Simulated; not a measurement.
# Charge state −2 of S_i (6-fold void) in SrAl2S4 (Cccm), part 2 of 2

Aim: the structure, spin and electronic states of S_i (6-fold void) in SrAl2S4 (Cccm) with charge −2. The model is a cell of 56 host atoms with 1 S put in.

Plane-wave PAW DFT, PBEsol; relaxation and single points of a defect supercell at fixed charge in a uniform background.

So far: The starting structure; Relaxing the atoms, PBEsol.

### Step 3. Levels and charges at this geometry

Level of this step: plane-wave PAW DFT, PBEsol; single point of a charged defect supercell on the structure relaxed with PBEsol.

Defect states can disperse in a cell of this size, so the energy is taken again at a 2×2×2 shifted mesh, on the relaxed structure. This run also reports how far each state near the gap is spread.

The sampling is now a 2×2×2 shifted mesh.

qm2.point/input.yaml

```yaml
crystal:
  checkpoint: "../qm2.relax.run"
  host: checkpoint
total_charge: -2
basis:
  ecutwfc: 420
  xc_grid: 2
hamiltonian:
  xc: pbesol
kpoints:
  mp_grid: { grid: [2, 2, 2], shift: [0.5, 0.5, 0.5] }
scf:
  occupations: { method: fermi_dirac, width: 0.01 }
  max_iter: 100
output:
  forces: true
  eigenvalues: true
  charged_corrections:
    epsilon: [5.15, 4.65, 4.64]
    static_epsilon: [9.32, 8.46, 7.92]
    defect_position: [0.110877, 0.110877, 0.889123]
  eigenstates: { localisation: true }
  populations: true
  band_densities: [{ bands: [v1, v1] }, { bands: [c1, c1] }]
  write_density: true
  write_potential: true
  volumetric_format: npy
  elf: true
checkpoint:
  read: "../qm2.relax.run"
  write: "../qm2.point.run"
  compress: false
  write_wavefunctions: false
  write_every: 100000
```

Started as:

```bash
$ dft run input.yaml --threads 4 --pin off --max-ram 7536MiB --backend cpu --events-out ev --progress --plain --runs-dir out
```

Numbers of over 12 decimals in the logs are rounded to 6 here.

The program printed:

```text
[...]
crystal.checkpoint: the structure is that of <dir>, a `relax` run, at its step 12: its result, under pbesol at a charge of -2 e; 57 atoms read, 0 with a starting moment; crystal.structure_sha256 for this input is
[...]
Crystal: 57 atoms, lattice volume = 1277.713 Å³
Basis set: ecut = 420 eV, 24919 PW (Γ), exchange–correlation on 200×162×160 points (8 copies of the dense FFT grid, shifted against one another)
Bands: 221, of which v1, the nominal top of the filled ones, is band 164 counted from 1 (163 counted from 0)
Symmetry: 1 space group operations
[...]
k-points: 4 of 8 (time reversal used)
[...]
iter 1 solved again at ethr=6.45e-7 eV; its pass at ethr=3.10e-3 eV (dr2=2.11e-3 eV) is discarded
[...]
SCF iter   6: F=-65600.792191 eV  HF=-65600.792191 eV  |F-HF|=2.08e-8  |Δ(HF+E_count)|=   2.11e-7  Δρ=8.41e-7  dr2=2.65e-8  ethr=3.05e-11  ⟨swp⟩=13.8  Hψ=7089  notcnv=0
SCF 1 converged in 6 iterations: F = -65600.792191 eV  dr2 = 2.65e-8
[...]
SCF converged after 6 iterations
Free energy (F): -65600.792191 eV
[...]
Internal energy: -65600.792191 eV  (E = F + TS)
E sigma→0 (E₀):  -65600.792191 eV
Fermi energy:    6.854024 eV
[...]
--- Forces (eV/Å), atoms counted from 1 ---
  atom   1  Sr     0.00191430     0.00219866    -0.00955605
  atom   2  Sr     0.00027284    -0.00680389    -0.00274070
  atom   3  Sr     0.00555966     0.00081351    -0.01176721
  [... 5 atoms left out ...]
  atom   9  Al     0.00752225    -0.01290428     0.00863239
  [... 6 atoms left out ...]
  atom  16  Al    -0.01666965     0.02055759     0.01645690
  [... 13 atoms left out ...]
  atom  30  S     -0.00438391    -0.01782657    -0.02574770
  [... 11 atoms left out ...]
  atom  42  S     -0.00905722     0.01356800     0.00259690
  [... 1 atom left out ...]
  atom  44  S     -0.02061327     0.00356984     0.00286101
  atom  45  S      0.01234796     0.01118505     0.01844443
  atom  46  S      0.03142294     0.00113945     0.02035559
  [... 10 atoms left out ...]
  atom  57  S     -0.01101526    -0.00480742     0.00863279
  max |Σ_I F_I| component: 2.40e-5 eV/Å
[...]
F Makov-Payne    = n/a  (the rows are of the electrons' constant alone; dft place-levels tells what screens the charge)
[...]
--- Band table (eV) ---
[...]
[... further k-points left out ...]
--- Löwdin populations: 57 sites ---
  site symbol       q [e]
     0     Sr      8.3361
     1     Sr      8.3340
     2     Sr      8.3341
  [... 5 atoms left out ...]
     8     Al      2.4843
  [... 6 atoms left out ...]
    15     Al      2.4851
  [... 13 atoms left out ...]
    29      S      6.6221
  [... 11 atoms left out ...]
    41      S      6.5524
  [... 1 atom left out ...]
    43      S      6.5524
    44      S      6.6082
    45      S      6.6091
  [... 10 atoms left out ...]
    56      S      6.6672
  spilling = 0.012943 (of n_electrons = 328.000000)
--- Band densities, each state counted as filled ---
  window                                       electrons  max residual (eV)  cut levels
  bands: [v1, v1]                               2.000000             3.1e-9           0
  bands: [c1, c1]                               2.000000             4.1e-4           0
```

Run time: 80 s. Hardware: 4 threads of Arm Neoverse V1, shared host; peak memory 4.9 GiB.

Reading the cycles: dr2 is the Hartree energy of the density residual (eV), the measure of convergence; HF is the Harris–Foulkes estimate of the energy, which meets the free energy F at convergence.

Under PBEsol at a 2×2×2 shifted mesh the largest force component on this structure is 0.04 eV/Å.

States next to the filling edge at the first k-point, on the run's own zero (eigenstates.tsv). The participation number counts the atoms that a state is spread over, of 57; bands count from 0.

| spin | band | energy (eV) | occupation | participation | largest share on | share |
| --- | --- | --- | --- | --- | --- | --- |
| both | 158 | 4.544 | 2.00 | 18.3 | S25 | 0.14 |
| both | 159 | 4.623 | 2.00 | 20.4 | S30 | 0.11 |
| both | 160 | 4.837 | 2.00 | 17.5 | S32 | 0.10 |
| both | 161 | 5.051 | 2.00 | 7.7 | S57 | 0.28 |
| both | 162 | 5.173 | 2.00 | 5.2 | S57 | 0.39 |
| both | 163 | 5.295 | 2.00 | 4.8 | S57 | 0.42 |
| both | 164 | 8.402 | 0.00 | 32.8 | Al9 | 0.09 |
| both | 165 | 8.505 | 0.00 | 37.9 | Sr7 | 0.06 |
| both | 166 | 8.593 | 0.00 | 36.8 | Sr5 | 0.07 |
| both | 167 | 8.677 | 0.00 | 45.2 | Al9 | 0.05 |
| both | 168 | 8.705 | 0.00 | 40.9 | Al17 | 0.06 |

Under PBEsol at the first k-point of a 2×2×2 shifted mesh, the highest filled state is spread over 5 of 57 atoms, and the lowest empty one, 3.11 eV above it, is spread over 33 of 57 atoms.

Valence electrons by atom (Löwdin), nearest atoms first, with the excess over far atoms of the same element, which can also hold differences between inequivalent host sites (the log counts sites from 0):

| atom | distance from the centre (Å) | electrons | excess |
| --- | --- | --- | --- |
| S57 | 0.49 | 6.667 | 0.090 |
| Al9 | 2.71 | 2.484 | 0.005 |
| Al16 | 2.72 | 2.485 | 0.006 |
| Sr3 | 2.82 | 8.334 | -0.001 |
| Sr2 | 2.83 | 8.334 | -0.001 |
| S45 | 3.29 | 6.608 | 0.031 |
| S42 | 3.30 | 6.552 | -0.025 |
| S46 | 3.31 | 6.609 | 0.032 |

Smooth density of the highest filled band in the ab plane at fractional z = 0.889, through the centre, with atoms of Sr and Al and S within 0.45 Å of it.

Ten even steps from '0' (0.00 Å⁻³) to '9' (0.26 Å⁻³), each cell a mean:
```
00000133100000000000000000000000000000000
00000000000000000000000000000000000000000
00000000000000000000000000000000000000000
00000022200000000000000000000000000000000
00000001220000000000000000000000000000000
00000000000000000000000000000000000000000
00000000221000000000000000000000000000000
00000000112100000000000000000000000000000
00000000000000000000000000000000000000000
00000000000000000000000000000000000000000
00000000000000000000000000000000000000000
00000000000000000000000000000000000000000
00000000000000000000000000000000000000000
00000000000000000000000000000000000000000
00000000000000000000000000000000000000000
00000000000000000000000000000000000000000
00000000000000000000000000000000000000000
00000000000000000000000000000000000000000
01000000000000000000000000000000000000000
11210000000000000000000000000000000000000
01110000000000000000000000000000000000000
00001100000000000000000000000000000000000
00037962000000000000000000000000000000000
00014995100000000000000000000000000000000
```
Columns run along a (14.7 Å), rows up along b (12.0 Å). Atoms in or near the plane, at fractional coordinates: Sr at (0.13, 0.61), Sr at (0.64, 0.12), Al at (0.39, 0.60), Al at (0.93, 0.11), Al at (0.38, 0.13), Al at (0.87, 0.63), S at (0.20, 0.77), S at (0.70, 0.31), S at (0.16, 0.33), S at (0.66, 0.85), S at (0.43, 0.40), S at (0.93, 0.93), S at (0.09, 0.09).

Smooth density of the lowest empty band in the ab plane at fractional z = 0.889, through the centre, with atoms of Sr and Al and S within 0.45 Å of it.

Ten steps, logarithmic in the rise over the least value, from '0' (0.000 Å⁻³) to '9' (0.058 Å⁻³), each cell a mean:
```
22345423566542122112221111111100012332101
12345422567664213321111111100011001122100
00134553356765413542001111221111110000110
00002466325666421443100012343321011100111
00112234432355431123210001344321000000001
11123566544312321001110000122111111000001
12223567754543110000001000000013332100011
11342356652455421100000000000024443210011
33333334542135422221000000000013443321012
34554342232013432333100000000001344332112
33455434201001333344321000000111113332212
23344421210000233344443210000112344211111
12223320011110133223444432000011356642111
11111110001111124421344554310000124554321
11100122100112222442234556642210011112221
00001233310111211233223456763431234443200
00000133321012211111112345553342256776542
31000012221122221100001334332453257888765
53100000001222332110011133210244257999987
65300000001222222110012222210122136889998
75432100000232111100012342133211014566788
53333211100122210110011232234322101455556
31356323321001211221111122222222110134443
22356524554310110122211111221111122212222
```
Columns run along a (14.7 Å), rows up along b (12.0 Å). Atoms in or near the plane, at fractional coordinates: Sr at (0.13, 0.61), Sr at (0.64, 0.12), Al at (0.39, 0.60), Al at (0.93, 0.11), Al at (0.38, 0.13), Al at (0.87, 0.63), S at (0.20, 0.77), S at (0.70, 0.31), S at (0.16, 0.33), S at (0.66, 0.85), S at (0.43, 0.40), S at (0.93, 0.93), S at (0.09, 0.09).

Valence density in the ab plane at fractional z = 0.889, through the centre, with atoms of Sr and Al and S within 0.45 Å of it. It is the smooth field of the valence electrons, not physical close to the nuclei.

Ten even steps from '0' (0.0 e/Å³) to '9' (2.5 e/Å³), each cell a mean:
```
00000111100002343210000000000000012444310
00000000000001344321000012221000001343431
00000111000000124431000012443200000124432
10001233310000001221000002333420000001222
00000243332100000000000000234432000000000
00000133124210000000000000012332100000000
01221012344321000000000000000111110000000
01577411123221000000000000000000000000000
01499962000111000000000000000000000000000
00159995100000000000000000000000000000000
00013686200000100000000000000000011100000
00000122100001121100000000000000112221000
00000000000001333210000000000000023432100
00001111000001344421000000110000012443200
00001343210000134442100001233210000233210
00001343431000012332100001343331000011110
00000133343100000111100000133133100000000
00000012343210000000000000013444210000000
00000000112210000000001232101223211000000
11211000000110000000001488620001110000000
13443200000000000000000389884000000000001
12432420000000000000000048998200000000000
01233442000001110000000002576310001111000
00012332100001221100000000012100012332100
```
Columns run along a (14.7 Å), rows up along b (12.0 Å). Atoms in or near the plane, at fractional coordinates: Sr at (0.13, 0.61), Sr at (0.64, 0.12), Al at (0.39, 0.60), Al at (0.93, 0.11), Al at (0.38, 0.13), Al at (0.87, 0.63), S at (0.20, 0.77), S at (0.70, 0.31), S at (0.16, 0.33), S at (0.66, 0.85), S at (0.43, 0.40), S at (0.93, 0.93), S at (0.09, 0.09).

From the caveats of place-levels on the PBEsol run of this state at a 2×2×2 shifted mesh, each cut to its opening words:

- charge −2: it parts from the run at its places by a charge that spreads by about 2.3 Å along one vector (1.6 Å or more is wide), by its potential at epsilon [5.15, 4.65, [...]
- charge −2: its alignment with the host at atomic sites is doubtful: the mean over the far sites moves by +0.1005 eV from their farther parts to their nearer, more than [...]

### Step 4. Summary of results

| Property | Result |
| --- | --- |
| charge | −2 |
| total moment | none, the run has no spin polarisation |
| energy gained in the first finished relaxation of this state as set up | 2.72 eV, from the start as set up |
| largest displacement from the places given at the start | 0.67 Å |
| neighbours of S57 | Al 2.40, Al 2.40, Sr 2.90, Sr 2.90, S 3.02, S 3.03 Å |
| highest filled state at the first k-point | spread over 5 of 57 atoms |
| lowest empty state at the first k-point | 3.11 eV above it, spread over 33 of 57 atoms |

In words: At charge −2 the cell relaxes by 2.72 eV from its start (a figure that depends in part on that start) in its first finished relaxation; after the last one (PBEsol) atoms stand up to 0.67 Å from the places given at the start; at the first k-point the highest filled state is spread over 5 of 57 atoms and the lowest empty one lies 3.11 eV above it. place-levels (PBEsol) holds charge −2 at 0 μB, and puts (−1/−2) at 1.39 eV (no change of the lowest state) above the valence top, with a gap of 3.80 eV. The energy fell by 2.719 eV from the randomly displaced start; against the sites as typed, Al9 ends farthest off, by 0.67 Å, once the mean shift is taken out. Against a neutral run at the same places, place-levels reads the difference in charge as wide (2.32 Å where it is widest against the cell, wide from 1.60 Å); the carrier so read can be that of either run. Keep in mind: PBEsol makes the gap too small and tends to spread out bound carriers.

[Logs are printed without paths, hosts, clocks, repeated set-up lines and the standing remarks that a program may print on its own settings, such as how far it seeks lower states.]

[Hosts, paths, dates, database ids (printed as entryN), source tags and the programs' standing remarks are cut or masked in the printed files.]

[A defect's name tells the site on which it was built; relaxed atoms can leave that site.]

[For some hosts the program warned that the k-mesh of the response run may be too coarse for force constants and the static dielectric constant; such warnings are not shown here.]
